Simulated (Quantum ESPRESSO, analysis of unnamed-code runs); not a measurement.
# Cutoff error of the highest hydrogen local mode at a phosphorus site in BP, estimated from the total energy

Hydrogen in a semiconductor is often identified by its local vibration, so I want the computed frequency free of basis-set error. Checking this directly means repeating the force calculations on a defect supercell at every plane-wave cutoff, whereas the total energy comes from a single relaxation. For hydrogen on a P site in zinc-blende BP, with the defect in charge state +1, I ask whether the frequency error is proportional to the energy error, and what that rule gives at 422 eV if only the energy there is known.

## Why the two errors might be proportional

I start from the plane waves left out above the cutoff $E_c$. Treated in second order, they would lower the energy by

$$
T(E_c)=\sum_i\sum_{G^2/2>E_c}\frac{|\langle \mathbf G|H|\psi_i\rangle|^2}{G^2/2-\varepsilon_i}
$$

in atomic units, with $i$ running over the occupied states. Second order is reasonable because the missing waves lie far above the occupied levels and mix in weakly. (With ultrasoft potentials, $H-\varepsilon_i S$ replaces $H$ in the matrix element, $S$ being the overlap operator; the argument is unchanged.)

The matrix element is a sum over atoms. In its square, the cross terms between atoms carry phases that largely cancel over the many $\mathbf G$, so $T$ is nearly a sum of atomic terms and falls quickly with the cutoff.

If each term stayed fixed as its atom moved, a force constant would have no cutoff error. What survives is the change of the tail with the displacement $u$ of the mode:

$$
k(E_c)=k_\infty+\frac{\partial^2T}{\partial u^2},\qquad
\frac{\delta y}{y}\approx\frac{\delta k}{2k}.
$$

The tail also shifts the relaxed geometry slightly, which to first order adds another term linear in the tail. I now assume that the part that matters is the same share of $T$ at every cutoff. With $x$ the energy error per atom, this gives

$$
y=y_\infty+b_y x .
$$

This is the weakest assumption. Most of $x$ comes from the B and P atoms of the host, while $y$ depends on the surroundings of one H atom, whose tail need not fall at the same rate.

## The runs

All values are computed with PBE; the starting structure of BP came from the Materials Project. The frequency at 422 eV is kept out of the fit.

| quantity | symbol | value | unit | origin |
| --- | --- | --- | --- | --- |
| x at 422 eV (volume per atom 11.709 Å³) | $x_w$ | 7.850 | meV/atom | computed [1] |
| lowest cutoff | $E_1$ | 340 | eV | from the table |
| next cutoff among the rows | $E_2$ | 517 | eV | from the table |
| withheld cutoff | $E_w$ | 422 | eV | setting of the withheld run |
| y at the lowest cutoff | $y_1$ | 2337.4 | cm⁻¹ | computed [2] |
| y at the next one | $y_2$ | 2332.4 | cm⁻¹ | computed [2] |

[1] Computed: Quantum ESPRESSO 7.5, plane-wave DFT, PBE, GBRV 1.5 PBE potentials; relaxation of all atoms of a defect supercell at fixed charge in a uniform background.

[2] Computed: Quantum ESPRESSO 7.5, plane-wave DFT, PBE, GBRV 1.5 PBE potentials; harmonic modes of the atoms near the defect from central differences of forces, the other atoms held.

Rows of the fit: cutoff, volume per atom of the relaxed host, ground-state energy per atom x over that at 789 eV, and y = highest local mode (H) (computed: Quantum ESPRESSO 7.5, plane-wave DFT, PBE, GBRV 1.5 PBE potentials; harmonic modes of the atoms near the defect from central differences of forces, the other atoms held):

| cutoff (eV) | Ω (Å³) | x (meV/atom) | y (cm⁻¹) |
| --- | --- | --- | --- |
| 340 | 11.594 | 41.60 | 2337.4 |
| 517 | 11.745 | 1.87 | 2332.4 |
| 789 | 11.745 | 0 | 2333.1 |

A frequency this high points to the stretch of a short bond. The relaxed geometry confirms this: the hydrogen sits off the centre of the P site, about 1.2 Å from one boron atom, so the mode is a B–H stretch. At 340 eV three more boron atoms were displaced than at the other cutoffs, but they hardly take part in this mode.

The zero of $x$ is the run at 789 eV, not the complete basis. A constant shift of $x$ would change the intercept but not the interpolated frequency.

## The line in the energy error

The means over the three rows are

$$
\overline{x}=\frac{41.60+1.87+0}{3}=14.490\ \text{meV/atom},
$$

$$
\overline{y}=\frac{2337.4+2332.4+2333.1}{3}=2334.3\ \text{cm}^{-1}.
$$

Summing the squares and products of the deviations from these means gives

$$
S_{xx}=\sum(x-\overline{x})^2=1104\ (\text{meV/atom})^2,
$$

$$
S_{xy}=\sum(x-\overline{x})(y-\overline{y})=125.4\ (\text{meV/atom})\,\text{cm}^{-1}.
$$

The least-squares slope and intercept follow:

$$
b_y=\frac{S_{xy}}{S_{xx}}=\frac{125.4}{1104}=0.1136\ \text{cm}^{-1}/(\text{meV/atom}),
$$

$$
a_y=\overline{y}-b_y\overline{x}=2334.3-0.1136\times14.490=2332.7\ \text{cm}^{-1}.
$$

At 422 eV the energy error is $x_w=7.850$ meV/atom, so

$$
y_w=a_y+b_yx_w=2332.7+0.1136\times7.850=2333.6\ \text{cm}^{-1}.
$$

For contrast, I interpolate linearly in the cutoff between its two neighbours:

$$
y_w^{\rm lin}=2337.4+(2332.4-2337.4)\,\frac{422-340}{517-340}
=2335.1\ \text{cm}^{-1}.
$$

This ignores how fast the tail falls. The step from 340 to 422 eV covers less than half of the interval but removes about four fifths of the energy error.

The slope also turns a frequency tolerance of 2 cm⁻¹ into an energy tolerance:

$$
x_{\rm tol}=\frac{2}{|b_y|}=\frac{2}{0.1136}=18\ \text{meV/atom}.
$$

| step | symbol | value | unit |
| --- | --- | --- | --- |
| mean of x over the 3 rows | $\overline{x}$ | 14.490 | meV/atom |
| sum of squared deviations of x | $S_{xx}$ | 1104 | meV/atom² |
| mean of y over the rows | $\overline{y}$ | 2334.3 | cm⁻¹ |
| sum of products of the deviations of x and y | $S_{xy}$ | 125.4 | meV/atom cm⁻¹ |
| slope of y against x | $b_{y}$ | 0.1136 | cm⁻¹/meV/atom |
| intercept of y | $a_{y}$ | 2332.7 | cm⁻¹ |
| y at the withheld cutoff, line in x | $y_w$ | 2333.6 | cm⁻¹ |
| y at the withheld cutoff, linear in the cutoff | $y_w^{\rm lin}$ | 2335.1 | cm⁻¹ |
| error of the energy that keeps y within 2 cm⁻¹ | $x_{\rm tol}$ | 18 | meV/atom |

## Against the withheld frequency

| quantity | model | reference value | unit | model less reference |
| --- | --- | --- | --- | --- |
| y at the withheld cutoff: line in the energy error against its own runs | 2333.6 | 2334.2 (a) | cm⁻¹ | −0.60 |
| the same, linear in the cutoff | 2335.1 | 2334.2 (a) | cm⁻¹ | +0.90 |

(a) Full calculation, as in [2].

The reference is the same kind of PBE calculation at 422 eV, so this tests the interpolation and not the frequency of a real crystal. The line in $x$ is 0.60 cm⁻¹ low. From 517 to 789 eV the computed frequency rises by 0.7 cm⁻¹, although the line says it should fall slightly. I take that step as the scatter of the data and call the estimate in agreement.

The interpolation in the cutoff misses by 0.90 cm⁻¹, on the high side. The line does better, but by too little to establish the rule. Simply taking the 789 eV frequency would have missed by only 1.1 cm⁻¹.

## Is it proportional?

Not strictly: the last step has the wrong sign. The slope rests almost entirely on the 340 eV run, where both errors are large.

The fixed share is not exact either. The full calculations show that the extra energy error from replacing a P atom by hydrogen falls about tenfold from 340 to 422 eV, while $x$ falls only about fivefold. Using that extra error in place of $x$ would not help, since it would put the estimate at 422 eV lower still.

Even that drift may not come directly from the tail in the force constant. The host cell was relaxed at each cutoff, and at 340 eV its volume per atom is roughly 0.15 Å³ below the converged value, about 1.3%. The frequency there is 4.3 cm⁻¹ above the 789 eV value, about 0.2%. If compression stiffens the bond, a relative frequency rise of only 0.14 times the relative volume decrease would account for the whole drift. The relaxed geometries show no visible shortening of the B–H bond in the smaller cell: its length is the same at all cutoffs to about a thousandth of an ångström. That is too coarse to exclude so small a stiffening, but it gives this route no support.

The 422 eV run does not separate the two routes. Relative to 340 eV, about a fifth of the energy error remains there, and about a quarter of both the volume deficit and the frequency shift. With scatter of 0.7 cm⁻¹, a fifth and a quarter cannot be told apart. The lattice constant cannot explain the last step, however, because the printed volumes at 517 and 789 eV are equal.

My answer is that the energy error is a usable guide to the size of the frequency error down to about 1 cm⁻¹, but not a law below that. It correctly passes 422 eV for a tolerance of 2 cm⁻¹. That it rejects 340 eV is no test, because that run fixes the slope. For comparison with a measured line, the harmonic approximation matters far more, because so light an atom reaches well into the anharmonic part of the bond potential.

## A neighbouring quantity

The same law should apply to the zone-centre optical phonon of pure BP, computed at several cutoffs with the lattice constant held fixed. There the same B and P atoms supply both the energy tail and the force constant, and the volume cannot drift. A clean line would support the fixed-share assumption for the host and leave the hydrogen atom and the changing cell as the suspects here.

Measured cost of this study's runs, whether or not they are used above (Quantum ESPRESSO's pw.x), on shared hosts:

| run | level | formula | atoms | charge | k-mesh | cutoff | hardware | runs | wall time |
| --- | --- | --- | --- | --- | --- | --- | --- | --- | --- |
| cell relaxation | PBE | BP | 2 | 0 | 8×8×8 | 340.1 eV | 4 MPI ranks of Arm Neoverse V1 | 1 | 2.7 s |
| relaxation of atoms | PBE, spin-polarised | B27P26H | 54 | +1 | – | 340.1 eV | 4 MPI ranks of Arm Neoverse V1 | 1 | 9.8 min |
| SCF | PBE, spin-polarised | B27P26H | 54 | +1 | – | 340.1 eV | 4 MPI ranks of Arm Neoverse V1 | 48 | 15 to 17 s each |
| cell relaxation | PBE | BP | 2 | 0 | 8×8×8 | 421.8 eV | 4 MPI ranks of Intel Xeon Platinum 8259CL at 2.50GHz (Skylake/Cascade Lake) | 1 | 8.5 s |
| relaxation of atoms | PBE, spin-polarised | B27P26H | 54 | +1 | – | 421.8 eV | 4 MPI ranks of Intel Xeon Platinum 8259CL at 2.50GHz (Skylake/Cascade Lake) | 1 | 32 min |
| SCF | PBE, spin-polarised | B27P26H | 54 | +1 | – | 421.8 eV | 4 MPI ranks of Intel Xeon Platinum 8259CL at 2.50GHz (Skylake/Cascade Lake) | 30 | 42 to 62 s each |
| cell relaxation | PBE | BP | 2 | 0 | 8×8×8 | 517 eV | 4 MPI ranks of Arm Neoverse V1 | 1 | 5.2 s |
| relaxation of atoms | PBE, spin-polarised | B27P26H | 54 | +1 | – | 517 eV | 4 MPI ranks of Arm Neoverse V1 | 1 | 21 min |
| SCF | PBE, spin-polarised | B27P26H | 54 | +1 | – | 517 eV | 4 MPI ranks of Arm Neoverse V1 | 30 | 29 to 34 s each |
| cell relaxation | PBE | BP | 2 | 0 | 8×8×8 | 789.1 eV | 4 MPI ranks of Arm Neoverse V1 | 1 | 9.1 s |
| relaxation of atoms | PBE, spin-polarised | B27P26H | 54 | +1 | – | 789.1 eV | 4 MPI ranks of Arm Neoverse V1 | 1 | 43 min |
| SCF | PBE, spin-polarised | B27P26H | 54 | +1 | – | 789.1 eV | 4 MPI ranks of Arm Neoverse V1 | 30 | 57 to 68 s each |
